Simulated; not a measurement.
# Al2O3 (R-3c): Ba_Al, q = 0

Wanted: the geometry of Ba_Al at charge 0 in Al2O3 (R-3c), and the states that it brings. We take a cell of 80 host atoms with 1 Al taken out and 1 Ba put in.

Method: plane-wave PAW DFT, PBEsol; relaxation and single points of a defect supercell.

### 1. Starting point

The cell holds 80 atoms: 31 Al, 1 Ba and 48 O. Cell: a = 10.278 Å, b = 10.278 Å, c = 10.278 Å, α = 55.3°, β = 55.3°, γ = 55.3°. It derives from Al2O3 (space group R-3c). Nearest the centre at fractional (0.426, 0.426, 0.426): Ba2 at 0.00 Å, O49 at 1.86 Å, O20 at 1.86 Å, O26 at 1.86 Å, O47 at 1.97 Å, O25 at 1.97 Å, O18 at 1.97 Å, Al1 at 2.66 Å.

Known beforehand: the electronic dielectric constant, (3.29, 3.29, 3.26), and the static one, (9.66, 9.66, 11.75), from a response run on this crystal (DFPT, PBEsol) at that run's own cell.

The cell's shortest repeat is 9.5 Å.

The total moment is held at 1 μB.

### 2. Relaxing the atoms, PBEsol

Random displacements of about 0.05 Å break the site symmetry at the start, so that the relaxation can reach a distorted minimum if there is one. Forces are taken at one point at (¼, ¼, ¼). The electron count is odd, so at least one spin is unpaired; this run locks the moment at 1 μB.

Input file q0_M1.relax/input.yaml:

```yaml
crystal:
  lattice:
    - [4.77330533, 2.75586912, 8.67524507]
    - [-4.77330533, 2.75586912, 8.67524507]
    - [0.0, -5.51173823, 8.67524507]
  atoms:
    - { symbol: Al, position: [0.3239766, 0.3239766, 0.3239766] }
    - { symbol: Ba, position: [0.4260234, 0.4260234, 0.4260234] }
    - { symbol: Al, position: [0.0739766, 0.0739766, 0.0739766] }
    - { symbol: Al, position: [0.1760234, 0.1760234, 0.1760234] }
    - { symbol: O, position: [0.22208415, 0.02791585, 0.375] }
    - { symbol: O, position: [0.47208415, 0.125, 0.27791585] }
    - { symbol: O, position: [0.02791585, 0.375, 0.22208415] }
    - { symbol: O, position: [0.375, 0.22208415, 0.02791585] }
    - { symbol: O, position: [0.125, 0.27791585, 0.47208415] }
    - { symbol: O, position: [0.27791585, 0.47208415, 0.125] }
    - { symbol: Al, position: [0.3239766, 0.3239766, 0.8239766] }
    - { symbol: Al, position: [0.4260234, 0.4260234, 0.9260234] }
    - { symbol: Al, position: [0.0739766, 0.0739766, 0.5739766] }
    - { symbol: Al, position: [0.1760234, 0.1760234, 0.6760234] }
    - { symbol: O, position: [0.22208415, 0.02791585, 0.875] }
    - { symbol: O, position: [0.47208415, 0.125, 0.77791585] }
    - { symbol: O, position: [0.02791585, 0.375, 0.72208415] }
    - { symbol: O, position: [0.375, 0.22208415, 0.52791585] }
    - { symbol: O, position: [0.125, 0.27791585, 0.97208415] }
    - { symbol: O, position: [0.27791585, 0.47208415, 0.625] }
    - { symbol: Al, position: [0.3239766, 0.8239766, 0.3239766] }
    - { symbol: Al, position: [0.4260234, 0.9260234, 0.4260234] }
    - { symbol: Al, position: [0.0739766, 0.5739766, 0.0739766] }
    - { symbol: Al, position: [0.1760234, 0.6760234, 0.1760234] }
    - { symbol: O, position: [0.22208415, 0.52791585, 0.375] }
    - { symbol: O, position: [0.47208415, 0.625, 0.27791585] }
    - { symbol: O, position: [0.02791585, 0.875, 0.22208415] }
    - { symbol: O, position: [0.375, 0.72208415, 0.02791585] }
    - { symbol: O, position: [0.125, 0.77791585, 0.47208415] }
    - { symbol: O, position: [0.27791585, 0.97208415, 0.125] }
    - { symbol: Al, position: [0.3239766, 0.8239766, 0.8239766] }
    - { symbol: Al, position: [0.4260234, 0.9260234, 0.9260234] }
    - { symbol: Al, position: [0.0739766, 0.5739766, 0.5739766] }
    - { symbol: Al, position: [0.1760234, 0.6760234, 0.6760234] }
    - { symbol: O, position: [0.22208415, 0.52791585, 0.875] }
    - { symbol: O, position: [0.47208415, 0.625, 0.77791585] }
    - { symbol: O, position: [0.02791585, 0.875, 0.72208415] }
    - { symbol: O, position: [0.375, 0.72208415, 0.52791585] }
    - { symbol: O, position: [0.125, 0.77791585, 0.97208415] }
    - { symbol: O, position: [0.27791585, 0.97208415, 0.625] }
    - { symbol: Al, position: [0.8239766, 0.3239766, 0.3239766] }
    - { symbol: Al, position: [0.9260234, 0.4260234, 0.4260234] }
    - { symbol: Al, position: [0.5739766, 0.0739766, 0.0739766] }
    - { symbol: Al, position: [0.6760234, 0.1760234, 0.1760234] }
    - { symbol: O, position: [0.72208415, 0.02791585, 0.375] }
    - { symbol: O, position: [0.97208415, 0.125, 0.27791585] }
    - { symbol: O, position: [0.52791585, 0.375, 0.22208415] }
    - { symbol: O, position: [0.875, 0.22208415, 0.02791585] }
    - { symbol: O, position: [0.625, 0.27791585, 0.47208415] }
    - { symbol: O, position: [0.77791585, 0.47208415, 0.125] }
    - { symbol: Al, position: [0.8239766, 0.3239766, 0.8239766] }
    - { symbol: Al, position: [0.9260234, 0.4260234, 0.9260234] }
    - { symbol: Al, position: [0.5739766, 0.0739766, 0.5739766] }
    - { symbol: Al, position: [0.6760234, 0.1760234, 0.6760234] }
    - { symbol: O, position: [0.72208415, 0.02791585, 0.875] }
    - { symbol: O, position: [0.97208415, 0.125, 0.77791585] }
    - { symbol: O, position: [0.52791585, 0.375, 0.72208415] }
    - { symbol: O, position: [0.875, 0.22208415, 0.52791585] }
    - { symbol: O, position: [0.625, 0.27791585, 0.97208415] }
    - { symbol: O, position: [0.77791585, 0.47208415, 0.625] }
    - { symbol: Al, position: [0.8239766, 0.8239766, 0.3239766] }
    - { symbol: Al, position: [0.9260234, 0.9260234, 0.4260234] }
    - { symbol: Al, position: [0.5739766, 0.5739766, 0.0739766] }
    - { symbol: Al, position: [0.6760234, 0.6760234, 0.1760234] }
    - { symbol: O, position: [0.72208415, 0.52791585, 0.375] }
    - { symbol: O, position: [0.97208415, 0.625, 0.27791585] }
    - { symbol: O, position: [0.52791585, 0.875, 0.22208415] }
    - { symbol: O, position: [0.875, 0.72208415, 0.02791585] }
    - { symbol: O, position: [0.625, 0.77791585, 0.47208415] }
    - { symbol: O, position: [0.77791585, 0.97208415, 0.125] }
    - { symbol: Al, position: [0.8239766, 0.8239766, 0.8239766] }
    - { symbol: Al, position: [0.9260234, 0.9260234, 0.9260234] }
    - { symbol: Al, position: [0.5739766, 0.5739766, 0.5739766] }
    - { symbol: Al, position: [0.6760234, 0.6760234, 0.6760234] }
    - { symbol: O, position: [0.72208415, 0.52791585, 0.875] }
    - { symbol: O, position: [0.97208415, 0.625, 0.77791585] }
    - { symbol: O, position: [0.52791585, 0.875, 0.72208415] }
    - { symbol: O, position: [0.875, 0.72208415, 0.52791585] }
    - { symbol: O, position: [0.625, 0.77791585, 0.97208415] }
    - { symbol: O, position: [0.77791585, 0.97208415, 0.625] }
  host:
    repeats: [2, 2, 2]
    atoms:
      - { symbol: Al, position: [0.6479532, 0.6479532, 0.6479532] }
      - { symbol: Al, position: [0.8520468, 0.8520468, 0.8520468] }
      # ... 8 more atoms of the perfect host
basis:
  ecutwfc: 420
  xc_grid: 2
hamiltonian:
  xc: pbesol
  pseudopotentials: { kind: paw, paw: { folder: soft_1 }, xc_functional: pbe }
kpoints:
  mp_grid: { grid: [1, 1, 1], shift: [0.25, 0.25, 0.25] }
magnetization:
  spin_polarized: true
  initial_magnetization: 1
  spin_locking: { lock_magnetization: hard }
scf:
  occupations: { method: fixed }
  max_iter: 100
output:
  forces: true
  charged_corrections:
    epsilon: [3.29, 3.29, 3.26]
    static_epsilon: [9.66, 9.66, 11.75]
    defect_position: [0.426023, 0.426023, 0.426023]
relax:
  f_tol: 0.02
  max_steps: 80
  random_displacement: { amplitude: 0.05, seed: 5199 }
checkpoint:
  write: "../q0_M1.relax.run"
  compress: false
  write_wavefunctions: true
  write_every: 100000
```

Command:

```bash
dft run input.yaml --threads 4 --pin off --max-ram 7536MiB --backend cpu --events-out ev --progress --plain --runs-dir out
```

Numbers of over 12 decimals in the logs are rounded to 6 here.

What it wrote:

```text
[... repeated set-up lines and file paths are left out, and long positions are rounded to six places ...]
Engine: dft, aarch64-unknown-linux-gnu
Pseudopotentials: kind: paw
Pseudopotential: Al, paw, valence charge 3, recommended cutoff 420 eV (normal), soft_1/Al.paw
Pseudopotential: Ba, paw, valence charge 10, recommended cutoff 420 eV (normal), soft_1/Ba.paw
Pseudopotential: O, paw, valence charge 6, recommended cutoff 420 eV (normal), soft_1/O.paw
Functional definition: PBEsol
  exchange = pbesol_x
  correlation = pbesol_c
Crystal: 80 atoms, lattice volume = 684.717 Å³
Basis set: ecut = 420 eV, 13355 PW (Γ), exchange–correlation on 144×144×144 points (8 copies of the dense FFT grid, shifted against one another)
Bands: 276, of which v1, the nominal top of the filled ones, is band 196 counted from 1 (195 counted from 0)
Symmetry: 1 space group operations
k-points: 1
Non-local potential: Al, projectors of the file, l = 0: 2, l = 1: 2, l = 2: 1
Non-local potential: Ba, projectors of the file, l = 0: 3, l = 1: 2, l = 2: 2, l = 3: 2
Non-local potential: O, projectors of the file, l = 0: 2, l = 1: 2, l = 2: 1
PAW form: soft (Blöchl's): semilocal exchange-correlation on the pseudo side does not see the compensation charge
PAW frozen core: Al, regenerated for the run's functional, and the local potential with it (the file was generated under x = pbe(κ = 0.804, μ = 0.219515), c = pbe(β = 0.066725))
PAW frozen core: Ba, regenerated for the run's functional, and the local potential with it (the file was generated under x = pbe(κ = 0.804, μ = 0.219515), c = pbe(β = 0.066725))
PAW frozen core: O, regenerated for the run's functional, and the local potential with it (the file was generated under x = pbe(κ = 0.804, μ = 0.219515), c = pbe(β = 0.066725))
PAW one-centre angular grid: Al, 110 points (default); XC on 64 Gauss nodes
PAW one-centre angular grid: Ba, 194 points (default); XC on 64 Gauss nodes
PAW one-centre angular grid: O, 110 points (default); XC on 64 Gauss nodes
Initial density: superposition of atomic densities (chi_scale 0.1, normalization cell, long waves kept (reshape's long-wave potential 0.24 eV rms))
Starting moments: Σ|m| = 1 μB on 80 of 80 sites
Initial wavefunctions: pseudopotential atomic-orbital guess
Functional: x = pbesol(κ = 0.804, μ = 0.123457), c = pbesol(β = 0.046)
SCF iter   1: F=—  HF=-49184.439199 eV  |F-HF|=—  |Δ(HF+E_count)|=         —  Δρ=6.12e-2 (↑6.08e-2 ↓6.12e-2)  dr2=1.39e2  dr2_m=2.96e-1  M=1.000 μB ∫|m|=1.015 μB  β_m=0.30  ethr=3.10e-3  ⟨swp⟩=7.0  Hψ=1722  notcnv=0  defer=156
preconditioner: auto → Resta (q_TF=auto, 2.485 Å⁻¹)  ε∞=3.4  [insulator: Δε(μ)=0.188 eV  Ē_g=17.968 eV  n_scr=174 (ndim 8)  ℏωp=28.0 eV  f_vac=0.000  ε∞_Penn≈3.4]
spin=Collinear: Resta preconditioning applied to the charge; magnetization (m = ρ↑ − ρ↓) channel mixes plain (no charge-response kernel on spin).
SCF iter   2: F=—  HF=-49156.599567 eV  |F-HF|=—  |Δ(HF+E_count)|=    2.78e1  Δρ=3.18e-2 (↑3.18e-2 ↓3.10e-2)  dr2=3.73e1  dr2_m=2.16e-1  M=1.000 μB ∫|m|=1.055 μB  β_m=0.44  ethr=3.10e-3  ⟨swp⟩=4.0  Hψ=982  notcnv=0  defer=157
SCF iter   3: F=—  HF=-49146.498092 eV  |F-HF|=—  |Δ(HF+E_count)|=    1.01e1  Δρ=1.65e-2 (↑1.42e-2 ↓1.65e-2)  dr2=4.84e0  dr2_m=1.22e-1  M=1.000 μB ∫|m|=1.105 μB  β_m=0.49  ethr=3.10e-3  ⟨swp⟩=3.0  Hψ=882  notcnv=0  defer=157
SCF iter   4: F=—  HF=-49145.644210 eV  |F-HF|=—  |Δ(HF+E_count)|=   8.54e-1  Δρ=1.22e-2 (↑6.76e-3 ↓1.22e-2)  dr2=1.63e0  dr2_m=1.21e-1  M=1.000 μB ∫|m|=1.063 μB  β_m=0.51  ethr=1.24e-3  ⟨swp⟩=2.0  Hψ=590  notcnv=0  defer=156
SCF iter   5: F=—  HF=-49145.435288 eV  |F-HF|=—  |Δ(HF+E_count)|=   2.09e-1  Δρ=9.52e-3 (↑3.56e-3 ↓9.52e-3)  dr2=8.24e-1  dr2_m=9.32e-2  M=1.000 μB ∫|m|=1.064 μB  β_m=0.44  ethr=4.18e-4  ⟨swp⟩=2.5  Hψ=917  notcnv=0  defer=157
SCF iter   6: F=—  HF=-49145.371640 eV  |F-HF|=—  |Δ(HF+E_count)|=   6.36e-2  Δρ=4.73e-3 (↑1.36e-3 ↓4.73e-3)  dr2=1.60e-1  dr2_m=3.30e-2  M=1.000 μB ∫|m|=1.069 μB  β_m=0.52  ethr=2.11e-4  ⟨swp⟩=2.0  Hψ=699  notcnv=0  defer=157
SCF iter   7: F=—  HF=-49145.359484 eV  |F-HF|=—  |Δ(HF+E_count)|=   1.22e-2  Δρ=2.04e-3 (↑6.66e-4 ↓2.04e-3)  dr2=2.81e-2  dr2_m=6.60e-3  M=1.000 μB ∫|m|=1.068 μB  β_m=0.76  ethr=4.09e-5  ⟨swp⟩=2.0  Hψ=770  notcnv=0  defer=157
SCF iter   8: F=—  HF=-49145.360144 eV  |F-HF|=—  |Δ(HF+E_count)|=   6.60e-4  Δρ=7.01e-4 (↑3.15e-4 ↓7.01e-4)  dr2=4.68e-3  dr2_m=5.49e-4  M=1.000 μB ∫|m|=1.071 μB  β_m=0.69  ethr=7.20e-6  ⟨swp⟩=2.5  Hψ=796  notcnv=0  defer=157
SCF iter   9: F=—  HF=-49145.360169 eV  |F-HF|=—  |Δ(HF+E_count)|=   2.53e-5  Δρ=1.74e-4 (↑1.15e-4 ↓1.74e-4)  dr2=4.18e-4  dr2_m=2.83e-5  M=1.000 μB ∫|m|=1.071 μB  β_m=0.64  ethr=1.20e-6  ⟨swp⟩=2.0  Hψ=896  notcnv=0  defer=157
SCF iter  10: F=—  HF=-49145.360139 eV  |F-HF|=—  |Δ(HF+E_count)|=   3.01e-5  Δρ=1.17e-4 (↑3.30e-5 ↓1.17e-4)  dr2=9.71e-5  dr2_m=1.95e-5  M=1.000 μB ∫|m|=1.072 μB  β_m=0.78  ethr=1.07e-7  ⟨swp⟩=2.0  Hψ=791  notcnv=0  defer=157
SCF iter  11: F=—  HF=-49145.360139 eV  |F-HF|=—  |Δ(HF+E_count)|=   6.10e-8  Δρ=3.77e-5 (↑2.66e-5 ↓3.77e-5)  dr2=1.58e-5  dr2_m=1.79e-6  M=1.000 μB ∫|m|=1.072 μB  β_m=0.68  ethr=2.48e-8  ⟨swp⟩=2.0  Hψ=791  notcnv=0  defer=157
SCF iter  12: F=—  HF=-49145.360139 eV  |F-HF|=—  |Δ(HF+E_count)|=   2.29e-7  Δρ=7.06e-5 (↑6.98e-6 ↓7.06e-5)  dr2=2.85e-5  dr2_m=7.79e-6  M=1.000 μB ∫|m|=1.072 μB  β_m=0.69  ethr=2.56e-9  ⟨swp⟩=4.0  Hψ=1296  notcnv=0
SCF iter  13: F=-49145.360138 eV  HF=-49145.360138 eV  |F-HF|=2.54e-7  |Δ(HF+E_count)|=   1.16e-6  Δρ=5.43e-6 (↑3.58e-6 ↓5.43e-6)  dr2=4.35e-7  dr2_m=1.96e-8  M=1.000 μB ∫|m|=1.072 μB  ethr=2.56e-9  ⟨swp⟩=2.0  Hψ=1355  notcnv=0
SCF 1 converged in 13 iterations: F = -49145.360138 eV  dr2 = 4.35e-7
  greatest PAW one-centre occupation: 0.972 electrons in one spin orbital (limit 2), on the Ba atom at site 1 (counted from 0), in its partial waves of l = 0
relax step   1: F+E_penalty+E_count = -49145.36013775 eV  Δ(F+E_penalty+E_count) = +0.000e0 eV  max|allowed force component| = 1.339e1 eV/Å  Δτ_max = 0.0000 Å  (13 SCF iters, dr2 threshold 1.00e-5 eV, accepted)
[... the SCF cycles and remarks between the steps are left out from here to the last step ...]
relax step   2: F+E_penalty+E_count = -49155.27161091 eV  Δ(F+E_penalty+E_count) = -9.911e0 eV  max|allowed force component| = 6.608e0 eV/Å  Δτ_max = 0.1949 Å  (8 SCF iters, dr2 threshold 1.00e-4 eV, accepted)
relax step   3: F+E_penalty+E_count = -49159.41612398 eV  Δ(F+E_penalty+E_count) = -4.145e0 eV  max|allowed force component| = 2.046e0 eV/Å  Δτ_max = 0.1978 Å  (9 SCF iters, dr2 threshold 1.00e-4 eV, accepted)
relax step   4: F+E_penalty+E_count = -49160.54642136 eV  Δ(F+E_penalty+E_count) = -1.130e0 eV  max|allowed force component| = 7.979e-1 eV/Å  Δτ_max = 0.1951 Å  (8 SCF iters, dr2 threshold 1.00e-4 eV, accepted)
relax step   5: F+E_penalty+E_count = -49160.21677290 eV  Δ(F+E_penalty+E_count) = +3.296e-1 eV  max|allowed force component| = 9.829e-1 eV/Å  Δτ_max = 0.1575 Å  (13 SCF iters, dr2 threshold 6.10e-5 eV, rejected (line search))
relax step   6: F+E_penalty+E_count = -49160.74085498 eV  Δ(F+E_penalty+E_count) = -1.944e-1 eV  max|allowed force component| = 4.731e-1 eV/Å  Δτ_max = 0.0788 Å  (11 SCF iters, accepted)
relax step   7: F+E_penalty+E_count = -49160.70131966 eV  Δ(F+E_penalty+E_count) = +3.954e-2 eV  max|allowed force component| = 6.619e-1 eV/Å  Δτ_max = 0.0955 Å  (19 SCF iters, dr2 threshold 3.40e-5 eV, rejected (line search))
relax step   8: F+E_penalty+E_count = -49160.76509392 eV  Δ(F+E_penalty+E_count) = -2.424e-2 eV  max|allowed force component| = 1.387e-1 eV/Å  Δτ_max = 0.0477 Å  (10 SCF iters, accepted)
relax step   9: F+E_penalty+E_count = -49160.77182633 eV  Δ(F+E_penalty+E_count) = -6.732e-3 eV  max|allowed force component| = 9.412e-2 eV/Å  Δτ_max = 0.0176 Å  (8 SCF iters, dr2 threshold 1.65e-6 eV, accepted)
relax step  10: F+E_penalty+E_count = -49160.77268689 eV  Δ(F+E_penalty+E_count) = -8.606e-4 eV  max|allowed force component| = 4.742e-2 eV/Å  Δτ_max = 0.0056 Å  (7 SCF iters, dr2 threshold 7.61e-7 eV, accepted)
relax step  11: F+E_penalty+E_count = -49160.77317829 eV  Δ(F+E_penalty+E_count) = -4.914e-4 eV  max|allowed force component| = 1.259e-2 eV/Å  Δτ_max = 0.0032 Å  (7 SCF iters, dr2 threshold 5.71e-7 eV, accepted)
iter 1 solved again at ethr=2.03e-12 eV; its pass at ethr=3.10e-3 eV (dr2=7.93e-9 eV) is discarded
SCF iter   1: F=—  HF=-49160.773178 eV  |F-HF|=—  |Δ(HF+E_count)|=         —  Δρ=7.58e-7 (↑6.52e-7 ↓7.58e-7)  dr2=7.90e-9  dr2_m=7.63e-10  M=1.000 μB ∫|m|=1.095 μB  β_m=0.30  ethr=2.03e-12  ⟨swp⟩=3.0  Hψ=1748  notcnv=0  defer=150
SCF iter   2: F=-49160.773178 eV  HF=-49160.773178 eV  |F-HF|=1.09e-10  |Δ(HF+E_count)|=  5.09e-11  Δρ=4.58e-7 (↑4.51e-7 ↓4.58e-7)  dr2=3.45e-9  dr2_m=3.45e-10  M=1.000 μB ∫|m|=1.095 μB  ethr=2.02e-12  ⟨swp⟩=2.0  Hψ=947  notcnv=0
SCF 12 converged in 2 iterations: F = -49160.773178 eV  dr2 = 3.45e-9
relax step  12: F+E_penalty+E_count = -49160.77317829 eV  Δ(F+E_penalty+E_count) = -1.877e-9 eV  max|allowed force component| = 1.260e-2 eV/Å  Δτ_max = 0.0000 Å  (2 SCF iters, accepted)
NSCF: frozen V_eff on 1 k-points
the band table was solved once a step of the walk had ended and its energy, with any forces and stress, was formed, with the checks that follow a solve (2787 applications of the Hamiltonian). They found nothing against the state; [...]
SCF converged after 2 iterations
Magnetization: 1.0000 μB (196.0000 up, 195.0000 down)
Absolute magnetization: 1.0964 μB (∫|ρ↑−ρ↓|, with the PAW one-centre terms)
Spin contamination: 0.0013 ħ² per cell (⟨S²⟩ above its minimum at these occupations)
Per-site moments (μB) at R_I (Å): [(-0.000243881, 0.782598), (0.082465, 0.892693), (-2.9967218974838678e-5, 0.765963), [... 77 left out ...]
Free energy (F): -49160.773178 eV
Harris-Foulkes:  -49160.773178 eV  (|F-HF|=1.09e-10)
Internal energy: -49160.773178 eV  (E = F + TS)
E sigma→0 (E₀):  -49160.773178 eV
Fermi energy:    8.975374 (↑ 8.803252, ↓ 8.975374) eV
--- Per-component energies (eV) ---
  E_band       = 574.677175
  E_kinetic    = 9262.510325
  E_local      = -15677.343850  (includes V_loc(G=0)·N_el)
  E_nonlocal   = 2923.048406
  E_hartree    = 5932.052304
  E_xc         = -4848.977997
  E_vxc        = -5525.979224  (∫ρ·V_xc dr)
  E_paw        = -26838.362533  (= ΣΔE_a)
  E_vpaw       = -2271.701076  (= ΣTr[D̂ρ^β])
  E_aug_tail   = 0.038005  (compensation charges beyond the density's cutoff)
  E_ewald      = -19916.176406
  E_core_change = 2.438568  (= ΣΔE_core)
  E_smearing   = -0.000000  (= −TS)
  E_closure    = -0.000000  (closes the sum)
  Σ components = -49160.773178   (vs F -49160.773178, Δ=0.00e0)
--- Forces (eV/Å), atoms counted from 1 ---
  atom   1  Al    -0.00014026    -0.00112970    -0.00112956
  atom   2  Ba    -0.00590744     0.00651102    -0.00255052
  [... 15 atoms left out ...]
  atom  18  O     -0.00048085     0.00133623    -0.00208682
  [... 1 atom left out ...]
  atom  20  O     -0.01084042    -0.00535102     0.00713180
  [... 4 atoms left out ...]
  atom  25  O      0.00354943    -0.00091065     0.00059955
  atom  26  O      0.00397442    -0.00172749    -0.00142311
  [... 20 atoms left out ...]
  atom  47  O     -0.00024668    -0.00294383     0.00236227
  [... 1 atom left out ...]
  atom  49  O      0.00316717     0.00562822    -0.00101896
  [... 3 atoms left out ...]
  atom  53  Al     0.00336882    -0.00858121    -0.00597126
  [... 9 atoms left out ...]
  atom  63  Al    -0.00182867     0.00082785     0.00354191
  [... 17 atoms left out ...]
  max |Σ_I F_I| component: 1.37e-5 eV/Å
--- Band table (eV) ---
  k-point 0 ↑: bands = ["-15.5462", "-11.2049", "-10.8389", "-10.6570", [... 268 left out ...] "20.7069", "20.7779", "20.8907", "20.9220"]
  k-point 0 ↓: bands = ["-15.4365", "-11.1779", "-10.7006", "-10.5566", [... 268 left out ...] "20.7176", "20.7909", "20.8990", "20.9359"]
--- Relaxed structure (12 steps of the walk, 10 accepted, 0 SCFs on fresh bases) ---
  F+E_penalty+E_count = -49160.77317829 eV   max|allowed force component| = 1.260e-2 eV/Å
  atoms:
    - { symbol: Al, position: [0.327271, 0.327664, 0.328906] }
    - { symbol: Ba, position: [0.439532, 0.446888, 0.458697] }
    [... 15 atoms left out ...]
    - { symbol: O, position: [0.378516, 0.201995, 0.530843] }
    [... 1 atom left out ...]
    - { symbol: O, position: [0.217927, 0.472227, 0.686163] }
    [... 4 atoms left out ...]
    - { symbol: O, position: [0.201203, 0.530065, 0.380399] }
    - { symbol: O, position: [0.475246, 0.674228, 0.228021] }
    [... 20 atoms left out ...]
    - { symbol: O, position: [0.529523, 0.379163, 0.207074] }
    [... 1 atom left out ...]
    - { symbol: O, position: [0.680142, 0.227606, 0.467110] }
    [... 3 atoms left out ...]
    - { symbol: Al, position: [0.577834, 0.064888, 0.571523] }
    [... 9 atoms left out ...]
    - { symbol: Al, position: [0.573114, 0.577438, 0.066743] }
    [... 17 atoms left out ...]
```

Wall time 3.7 min (4 threads of Arm Neoverse V2, shared host); peak memory 2.3 GiB; 14 min of CPU time.

Relaxation path:

```csv
step,energy less that of the first step (eV),largest force component (eV/Å)
1,0.0000,13.3876
2,-9.9115,6.6083
3,-14.0560,2.0463
4,-15.1863,0.7979
5,-14.8566,0.9829
6,-15.3807,0.4731
7,-15.3412,0.6619
8,-15.4050,0.1387
9,-15.4117,0.0941
10,-15.4125,0.0474
11,-15.4130,0.0126
12,-15.4130,0.0126
```

Relaxation steps 5, 7 were tried and not accepted.

The atoms that moved most (Å, from the sites as typed, ahead of the random displacement, the mean shift of all atoms taken out):

```csv
atom,dx,dy,dz,length
Ba2,-0.035,-0.083,0.582,0.589
O20,-0.286,-0.499,0.012,0.576
O49,0.504,0.043,-0.001,0.506
O26,-0.219,0.422,0.022,0.476
O25,-0.109,-0.079,-0.115,0.177
O18,0.113,-0.059,-0.118,0.174
Al11,0.022,-0.133,0.057,0.146
O79,0.004,0.129,-0.035,0.134
```

The largest force component ends at 0.0126 eV/Å, within the tolerance of 0.02 eV/Å. The energy fell by 15.41 eV, counted from the randomly displaced start.

Neighbours of Ba2 at the end:

```csv
atom,distance (Å)
O20,2.164
O49,2.210
O26,2.214
O18,2.534
O25,2.541
O47,2.574
O57,2.816
O38,2.828
```

(Part 1 of 2 ends here.)

[Logs are printed without paths, hosts, clocks, repeated set-up lines and the standing remarks that a program may print on its own settings, such as how far it seeks lower states.]

[Hosts, paths, dates, database ids (printed as entryN), source tags and the programs' standing remarks are cut or masked in the printed files.]

[A defect's name tells the site on which it was built; relaxed atoms can leave that site.]

[For some hosts the program warned that the k-mesh of the response run may be too coarse for force constants and the static dielectric constant; such warnings are not shown here.]
